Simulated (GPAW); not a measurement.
A computed N K-edge spectrum of one site in a crystal of Co and N, with its zero at a photon energy of about 395.1 eV (LDA puts this hole about 4 eV below PBE, itself good to a few eV). Method: GPAW, LDA, excited-electron core hole (neutral cell) in a small cell, dipole transitions, broadening that rises with energy.

Energy from the lowest empty level; intensity scaled to a mean of 1 over the first 20 eV:

```csv
E (eV),intensity
-2.0,0.00
-1.0,0.02
0.0,1.96
1.0,3.15
2.0,0.48
3.0,0.78
4.0,1.23
5.0,0.59
6.0,0.75
7.0,1.27
8.0,1.22
9.0,0.97
10.0,0.77
11.0,0.62
12.0,0.65
13.0,0.81
14.0,0.90
15.0,0.99
16.0,0.96
17.0,0.77
18.0,0.67
19.0,0.71
20.0,0.75
21.0,0.67
22.0,0.53
23.0,0.43
24.0,0.41
25.0,0.45
26.0,0.54
27.0,0.64
28.0,0.69
29.0,0.68
30.0,0.62
31.0,0.56
32.0,0.51
```

Question: What surroundings does the absorber have?

A K edge sees empty p states; the first features are N p mixed into the empty d states of the Co neighbours, and the broad ones above probably into the cations' higher empty bands. It is atom 5 of Co2N (Pnnm), with 2 Co at 1.88 Å and 4 Co at 1.94 Å (distorted octahedral, site symmetry 2/m). Its main maxima below 24 eV lie at 0.6 eV (3.77), 3.9 eV (1.23), 7.3 eV (1.29), 15.4 eV (1.00) and 19.9 eV (0.75). A near-edge spectrum doesn't fix the structure by itself; it is matched against candidates. The hole lies in one spin channel, while the script sums the empty states of both and takes the lower zero; where the two channels are split, this blurs and shifts the curve. The starting moments shrank to 0.00 μB or less, so this is hardly a magnetic state. The holes are only 5.2 Å apart, so the shape is probably not converged with cell size; no larger cell was run here. The mesh is coarse (0.30 Å⁻¹ between points), so small maxima may be mesh ripples. The structure is a published determination, not relaxed.

Run times and hardware (GPAW, LDA, spin-polarised, Co2N, cutoff 500 eV), all on 4 MPI ranks of Intel Xeon Platinum 8259CL at 2.50GHz (Skylake/Cascade Lake), shared host:

| run | atoms | k-mesh | spectrum's k-mesh | empty bands | core hole | wall time |
| --- | --- | --- | --- | --- | --- | --- |
| SCF | 6 | 5×5×7 | – | – | – | 39 s |
| core-level spectrum | 12 | 4×4×4 | 5×5×5 | 111 | XCH | 6.5 min |

[Banner, clock and machine lines of the logs are left out without a mark of their own.]

[Logs are printed without paths, hosts, clocks, repeated set-up lines and the standing remarks that a program may print on its own settings, such as how far it seeks lower states.]

[Hosts, paths, dates, database ids (printed as entryN), source tags and the programs' standing remarks are cut or masked in the printed files.]

[Lists of maxima count a maximum above −3 eV only where it reaches 4 % of the highest in the window and stands out from its surroundings by 2 % of it (1.5 % where it reaches 55 %); shoulders and weaker maxima are passed over, and of the rest the first, up to two pre-edge ones and the few strongest are named.]
